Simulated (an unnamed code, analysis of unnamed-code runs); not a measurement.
# C_i (7-fold void) in MgB2C2 (Pnnm): charge-transition levels and formation energies

Wanted: the transition levels of a self-interstitial in MgB2C2 (Pnnm), from a cell of 60 host atoms with 1 C put in.

Method: place-levels on PBEsol runs: charge-transition levels and formation energies with image-charge correction and potential alignment at the atomic sites; PAW set soft_1, in the unnamed code.

### 1. Set-up

The cell holds 61 atoms: 12 Mg, 24 B and 25 C. Cell: a = 8.528 Å, b = 8.528 Å, c = 8.298 Å, α = 90.0°, β = 90.0°, γ = 65.6°. It derives from MgB2C2 (space group Pnnm). Nearest the centre at fractional (0.770, 0.185, 0.168): C61 at 0.00 Å, C15 at 2.12 Å, B32 at 2.12 Å, C13 at 2.12 Å, B6 at 2.12 Å, B12 at 2.13 Å, C38 at 2.25 Å, C18 at 2.26 Å.

Coordinates:

```xyz
61
Lattice="4.6171 7.1705 0.0000 -4.6171 7.1705 0.0000 0.0000 0.0000 8.2978" Properties=species:S:1:pos:R:3 pbc="T T T"
Mg   -2.3086    3.5853    1.3830
Mg    2.3086    3.5853    1.3830
Mg    0.0000    0.0000    0.0000
Mg    0.0000    7.1705    0.0000
B    -0.5350    5.2316    1.3830
B    -0.5350   12.4022    1.3830
B     0.5350    1.9389    1.3830
B     0.5350    9.1095    1.3830
B    -1.7736    8.8169    0.0000
B     2.8435    8.8169    0.0000
B    -2.8435    5.5242    0.0000
B     1.7736    5.5242    0.0000
C    -0.9958    1.5834    1.3830
C    -0.9958    8.7539    1.3830
C     0.9958    5.5872    1.3830
C     0.9958   12.7577    1.3830
C    -1.3127    5.1686    0.0000
C     3.3044    5.1686    0.0000
C    -3.3044    9.1724    0.0000
C     1.3127    9.1724    0.0000
Mg   -2.3086    3.5853    4.1489
Mg    2.3086    3.5853    4.1489
Mg    0.0000    0.0000    2.7659
Mg    0.0000    7.1705    2.7659
B    -0.5350    5.2316    4.1489
B    -0.5350   12.4022    4.1489
B     0.5350    1.9389    4.1489
B     0.5350    9.1095    4.1489
B    -1.7736    8.8169    2.7659
B     2.8435    8.8169    2.7659
B    -2.8435    5.5242    2.7659
B     1.7736    5.5242    2.7659
C    -0.9958    1.5834    4.1489
C    -0.9958    8.7539    4.1489
C     0.9958    5.5872    4.1489
C     0.9958   12.7577    4.1489
C    -1.3127    5.1686    2.7659
C     3.3044    5.1686    2.7659
C    -3.3044    9.1724    2.7659
C     1.3127    9.1724    2.7659
Mg   -2.3086    3.5853    6.9148
Mg    2.3086    3.5853    6.9148
Mg    0.0000    0.0000    5.5318
Mg    0.0000    7.1705    5.5318
B    -0.5350    5.2316    6.9148
B    -0.5350   12.4022    6.9148
B     0.5350    1.9389    6.9148
B     0.5350    9.1095    6.9148
B    -1.7736    8.8169    5.5318
B     2.8435    8.8169    5.5318
B    -2.8435    5.5242    5.5318
B     1.7736    5.5242    5.5318
C    -0.9958    1.5834    6.9148
C    -0.9958    8.7539    6.9148
C     0.9958    5.5872    6.9148
C     0.9958   12.7577    6.9148
C    -1.3127    5.1686    5.5318
C     3.3044    5.1686    5.5318
C    -3.3044    9.1724    5.5318
C     1.3127    9.1724    5.5318
C     2.7017    6.8437    1.3918
```

The host's dielectric constants go in as inputs: (10.49, 6.47, 9.36) for the electrons alone, (15.97, 10.30, 13.23) with the ions, from a response run on this crystal (DFPT, PBEsol) at that run's own cell.

The cell's shortest repeat is 8.3 Å.

### 2. What was run first

A transition level is the Fermi level at which two charge states cost the same, so each charge needs its own total energy, at its own relaxed structure.

Random displacements of about 0.05 Å break the site symmetry at the start, so that the relaxation can reach a distorted minimum if there is one. Forces are taken at the zone centre alone. The cell holds 2 electrons more than the neutral one, with a uniform background that keeps it neutral on the whole.

The sampling was tested on the host first: at the k-points planned (1x1x1 Gamma-centred) its energy lies -0.011 eV an atom from the dense-mesh value, under the bound of 0.02 eV set for this test; that bounds the host's error, not the defect's.

One of the inputs; charge, spin and start change from state to state.

qm2.relax_smeared/input.yaml

```yaml
crystal:
  lattice:
    - [4.61713647, 7.17054466, 0.0]
    - [-4.61713647, 7.17054466, 0.0]
    - [0.0, 0.0, 2.76592291]
  atoms:
    - { symbol: Mg, position: [0.0, 0.5, 0.5] }
    - { symbol: Mg, position: [0.5, 0.0, 0.5] }
    - { symbol: Mg, position: [0.0, 0.0, 0.0] }
    - { symbol: Mg, position: [0.5, 0.5, 0.0] }
    - { symbol: B, position: [0.30686821, 0.42273103, 0.5] }
    - { symbol: B, position: [0.80686821, 0.92273103, 0.5] }
    - { symbol: B, position: [0.19313179, 0.07726897, 0.5] }
    - { symbol: B, position: [0.69313179, 0.57726897, 0.5] }
    - { symbol: B, position: [0.42273103, 0.80686821, 0.0] }
    - { symbol: B, position: [0.92273103, 0.30686821, 0.0] }
    - { symbol: B, position: [0.07726897, 0.69313179, 0.0] }
    - { symbol: B, position: [0.57726897, 0.19313179, 0.0] }
    - { symbol: C, position: [0.002565, 0.21825059, 0.5] }
    - { symbol: C, position: [0.502565, 0.71825059, 0.5] }
    - { symbol: C, position: [0.497435, 0.28174941, 0.5] }
    - { symbol: C, position: [0.997435, 0.78174941, 0.5] }
    - { symbol: C, position: [0.21825059, 0.502565, 0.0] }
    - { symbol: C, position: [0.71825059, 0.002565, 0.0] }
    - { symbol: C, position: [0.28174941, 0.997435, 0.0] }
    - { symbol: C, position: [0.78174941, 0.497435, 0.0] }
  supercell: [1, 1, 3]
  defects:
    - { interstitial: { symbol: C, position: [0.769781, 0.184633, 0.167734] } }
total_charge: -2
basis:
  ecutwfc: 420
  xc_grid: 2
hamiltonian:
  xc: pbesol
  pseudopotentials: { kind: paw, paw: { folder: soft_1 }, xc_functional: pbe }
kpoints:
  mp_grid: { grid: [1, 1, 1] }
scf:
  occupations: { method: fermi_dirac, width: 0.01 }
  max_iter: 100
output:
  forces: true
  charged_corrections:
    epsilon: [10.49, 6.47, 9.36]
    static_epsilon: [15.97, 10.3, 13.23]
relax:
  f_tol: 0.01
  max_steps: 80
  random_displacement: { amplitude: 0.05, seed: 3537 }
checkpoint:
  write: "../qm2.relax_smeared.run"
  compress: false
  write_wavefunctions: true
  write_every: 100000
```

Run with:

```console
$ dft run input.yaml --threads 4 --pin off --max-ram 7536MiB --backend cpu --events-out ev --progress --plain --runs-dir out
```

The run of this state that the levels use, under PBEsol:

qm2.point/input.yaml

```yaml
crystal:
  checkpoint: "../qm2.relax_smeared.run"
  host: checkpoint
total_charge: -2
basis:
  ecutwfc: 420
  xc_grid: 2
hamiltonian:
  xc: pbesol
  pseudopotentials: { kind: paw, paw: { folder: soft_1 }, xc_functional: pbe }
kpoints:
  mp_grid: { grid: [1, 1, 1] }
scf:
  occupations: { method: fermi_dirac, width: 0.01 }
  max_iter: 100
output:
  forces: true
  eigenvalues: true
  charged_corrections:
    epsilon: [10.49, 6.47, 9.36]
    static_epsilon: [15.97, 10.3, 13.23]
    defect_position: [0.769781, 0.184633, 0.167734]
  eigenstates: { localisation: true }
  populations: true
  band_densities: [{ bands: [v1, v1] }, { bands: [c1, c1] }]
  write_density: true
  write_potential: true
  volumetric_format: npy
  elf: true
checkpoint:
  read: "../qm2.relax_smeared.run"
  write: "../qm2.point.run"
  compress: false
  write_wavefunctions: false
  write_every: 100000
```

Relaxations under PBEsol at the zone centre alone; times on 4 threads of Arm Neoverse V2, shared host:

```tsv
charge	moment (μB)	occupations	outcome	steps	largest displacement against the far atoms (Å)	time
−2	0	fermi-dirac	converged	18	1.38	46 s
−1	1	fermi-dirac	converged	15	1.22	74 s
```

Single points under PBEsol at the zone centre alone; times on 4 threads of Arm Neoverse V2, shared host:

```tsv
charge	moment (μB)	occupations	outcome	time
−2	0	fermi-dirac	converged	5 s
−1	1	fermi-dirac	converged	9.7 s
```

Distances (Å) from C61 to the nearest atoms after relaxation with PBEsol:

```tsv
charge	moment (μB)	1.	2.	3.	4.	5.	6.
−2	0	C 1.56	B 1.61	B 1.61	Mg 2.10	Mg 2.10	B 2.12
−1	1	C 1.52	B 1.63	B 1.63	Mg 2.14	Mg 2.14	B 2.38
```

### 3. place-levels, PBEsol

A charged cell interacts with its images and the background, and its potential has another zero than the host's. place-levels removes the first by a point-charge model, screened by the static dielectric constant since the ions have relaxed around the charge, and the second by comparing potentials at atoms far from the defect.

The host is a run of the defect-free crystal in the same cutoffs, grids and k-points, so that basis and sampling errors cancel in part in the differences. Its band edges come from a run of the primitive cell that searches the zone for them. The host is run in a cell of 20 atoms on a matching mesh. Chemical potentials are energies per atom of C (diamond), run with the same functional and cutoff. Carbon is taken as diamond, which semilocal functionals can put about 0.1 eV an atom over graphite.

levels.point.yaml

```yaml
host:
  run: host.point.run
  levels_from: { run: edges.point.run }
states: [qm2.point.run, qm1_M1.point.run]
geometry_from:
  qm2.point.run: qm2.relax_smeared.run
  qm1_M1.point.run: qm1_M1.relax_smeared.run
  host.point.run: host.relax.run
chemical_potentials:
  C:
    energy: -246.668769
    dataset: "<sha256 of the dataset>"
epsilon: [10.49, 6.47, 9.36]
static_epsilon: [15.97, 10.3, 13.23]
vertical:
  - { from: qm2.point.run, to: qm2.point_neutral.run }
  - { from: qm1_M1.point.run, to: qm1_M1.point_neutral.run }
```

Run with:

```console
$ dft place-levels levels.point.yaml -- --threads 4 --pin off --max-ram 7536MiB
```

Numbers of over 12 decimals in the logs are rounded to 6 here.

Output:

```text
[... repeated set-up lines and file paths are left out, and long positions are rounded to six places ...]
(-1/-2) 0.657 eV above the valence edge, 0.597 eV under the conduction edge
formation energy of charge -1: +4.692 eV with the Fermi level at the valence edge
formation energy of charge -2: +5.349 eV with the Fermi level at the valence edge
vertical -2 to 0: no energy, since no alignment is typed
  the change from vertical[0].from (qm2.point.run) to vertical[0].to (qm2.point_neutral.run): by its potential at epsilon [10.49, 6.47, 9.36] it stands at 0.978 0.374 0.167, with an rms radius of about 3.9 Å (2.1 2.5 2.0 Å across the planes of the cell's [...]
vertical -1 to 0: no energy, since no alignment is typed
  the change from vertical[1].from (qm1_M1.point.run) to vertical[1].to (qm1_M1.point_neutral.run): by its potential at epsilon [10.49, 6.47, 9.36] it stands at 0.953 0.452 0.166, with an rms radius of about 3.4 Å (2.0 2.3 1.5 Å across the planes of the [...]
  edges by pbesol of host.levels_from (edges.point.run), its mesh sampled to repeats of 27.66 Å (the valence edge +0.052 eV and the conduction edge -0.169 eV from those of the host's own run), gap 1.254 eV; the host is sampled to repeats of 8.30 Å
  the defect's cells are sampled to repeats of 8.30 Å, like sampling
  charge -1: -32772.1632 eV with its correction of -0.010 eV, at epsilon [15.97, 10.3, 13.23], aligned at sites: +0.2041 eV, mean over 32 atomic sites at or beyond 4.15 Å from the defect at [0.7698, 0.1846, 0.1677], with +0.000000 for the charge's moments and [...]
  charge -2: -32763.3383 eV with its correction of +0.234 eV, at epsilon [15.97, 10.3, 13.23], aligned at sites: +0.2707 eV, mean over 32 atomic sites at or beyond 4.15 Å from the defect at [0.7698, 0.1846, 0.1677], with +0.000000 for the charge's moments and [...]
  of states[1] (qm1_M1.point.run): it parts from the run at its places by a charge that spreads by about 2.3 Å along one vector (1.3 Å or more is wide), by its potential at epsilon [10.49, 6.47, 9.36], taken for that of held ions (one typed too small widens [...]
  of states[0] (qm2.point.run): it parts from the run at its places by a charge that spreads by about 2.5 Å along one vector (1.3 Å or more is wide), by its potential at epsilon [10.49, 6.47, 9.36], taken for that of held ions (one typed too small widens it), [...]
  of vertical[0].from (qm2.point.run): its only k-point is the zone centre, where a defect's energies can be off by tenths of an eV or more: see "From the zone centre to a mesh" in the quickstart; [...]
  vertical[0].to (qm2.point_neutral.run): levels filled in part (TS 0.034 eV): its energy is of no whole electron's
  of vertical[0].to (qm2.point_neutral.run): its only k-point is the zone centre, where a defect's energies can be off by tenths of an eV or more: see "From the zone centre to a mesh" in the quickstart; [...]
  of vertical[1].from (qm1_M1.point.run): its only k-point is the zone centre, where a defect's energies can be off by tenths of an eV or more: see "From the zone centre to a mesh" in the quickstart; [...]
  vertical[1].to (qm1_M1.point_neutral.run): levels filled in part (TS 0.003 eV): its energy is of no whole electron's
  of vertical[1].to (qm1_M1.point_neutral.run): its only k-point is the zone centre, where a defect's energies can be off by tenths of an eV or more: see "From the zone centre to a mesh" in the quickstart; [...]
```

Run time: 0.25 s. Hardware: 4 threads of Arm Neoverse V2, shared host.

Levels between the charges placed, in eV above the valence top:

```tsv
	gap (eV)	(−1/−2)
PBEsol	1.25	0.66
```

Corrections by state:

```tsv
charge	moment (μB)	image terms and alignment (eV)	band filling (eV)	ε used	over the lowest of its charge, as the program ranks them, band filling apart (eV)
−1	1.0	-0.010	-	principal values (10.30, 13.23, 15.97)	0.000
−2	0.0	0.234	-	principal values (10.30, 13.23, 15.97)	0.000
```

The charged structures listed were also run neutral, and place-levels reads from each pair, by the potential or the spins, how wide the charge is by which they differ; that can be the carrier of either run.

```tsv
charge	rms radius (Å)	spread where it is widest against the cell (Å)	wide from (Å)	reading
−1	3.4	2.31	1.34	wide
−2	3.9	2.54	1.34	wide
```

The neutral runs of these pairs need not share the spin of the lowest neutral state, and very wide values only mean spread over the cell.

From the program's caveats on the states, each cut to its opening words:

- charge −1 (1 μB): it parts from the run at its places by a charge that spreads by about 2.3 Å along one vector (1.3 Å or more is wide), by its potential at epsilon [10.49, 6.47, [...]
- charge −1 (1 μB), −2: its only k-point is the zone centre, where a defect's energies can be off by tenths of an eV or more
- charge −1 (1 μB): its displacements don't fall off away from the defect: farther atoms stand 0.059 Å off the host's places
- charge −1 (1 μB): flagged: stability check not made
- charge −2: it parts from the run at its places by a charge that spreads by about 2.5 Å along one vector (1.3 Å or more is wide), by its potential at epsilon [10.49, 6.47, [...]
- charge −2: its alignment with the host at atomic sites is doubtful: a part of the defect, C at [0.0593, 0.2731, 0.1669], stands 2.86 Å off the defect's place or the [...]
- charge −2: its displacements don't fall off away from the defect: farther atoms stand 0.065 Å off the host's places

Chemical potentials of the elements' reference phases, run alike. Formation energy by charge state (elemental references; gap 1.25 eV):

```tsv
charge	at valence top (eV)	at conduction bottom (eV)	correction included (eV)
−1	4.69	3.44	-0.01
−2	5.35	2.84	0.23
```

```tsv
Fermi level (eV)	lowest formation energy (eV)
0.00	4.69
0.11	4.58
0.23	4.46
0.34	4.35
0.46	4.24
0.57	4.12
0.68	3.98
0.80	3.75
0.91	3.52
1.03	3.30
1.14	3.07
1.25	2.84
```

### 4. Outcome

* gap of the host: 1.25 eV (PBEsol)
* level (minus 1/minus 2): 0.66 eV above the valence top
* lowest of the charges placed, just above the valence top (0.02 eV): −1
* lowest of the charges placed, just below the conduction bottom (0.02 eV): −2
* lowest formation energy at mid-gap of the charges run, elemental references: 4.06 eV

What this shows: Of the charges placed (−2 and −1), the lowest changes at 0.66 eV (−1/−2) above the valence top, in a gap of 1.25 eV. Charges above −1 and below −2 were not placed, so these runs say nothing of levels that involve them. States placed: −1 at 1 μB; −2 at 0 μB. Other spin states or structures, where not listed, weren't placed. At charge −2 and −1 the atom put in ends up to 1.3 Å from its starting place, so the name tells the start alone and the levels can join different sites. The program doubts the alignment of potentials for at least one state, a sign that the cell is small. What this leaves open: sampling at the zone centre alone can move energies of charged and open-shell states by tenths of an eV or more in cells of this size; the images are only 8.3 Å apart; PBEsol makes the gap too small and tends to spread out bound carriers.

[Logs are printed without paths, hosts, clocks, repeated set-up lines and the standing remarks that a program may print on its own settings, such as how far it seeks lower states.]

[Hosts, paths, dates, database ids (printed as entryN), source tags and the programs' standing remarks are cut or masked in the printed files.]

[Where a table of states has a column of steps, it counts the stored structures, which are thinned; the runs took as many ionic steps or more.]

[A defect's name tells the site on which it was built; relaxed atoms can leave that site.]

[For some hosts the program warned that the k-mesh of the response run may be too coarse for force constants and the static dielectric constant; such warnings are not shown here.]
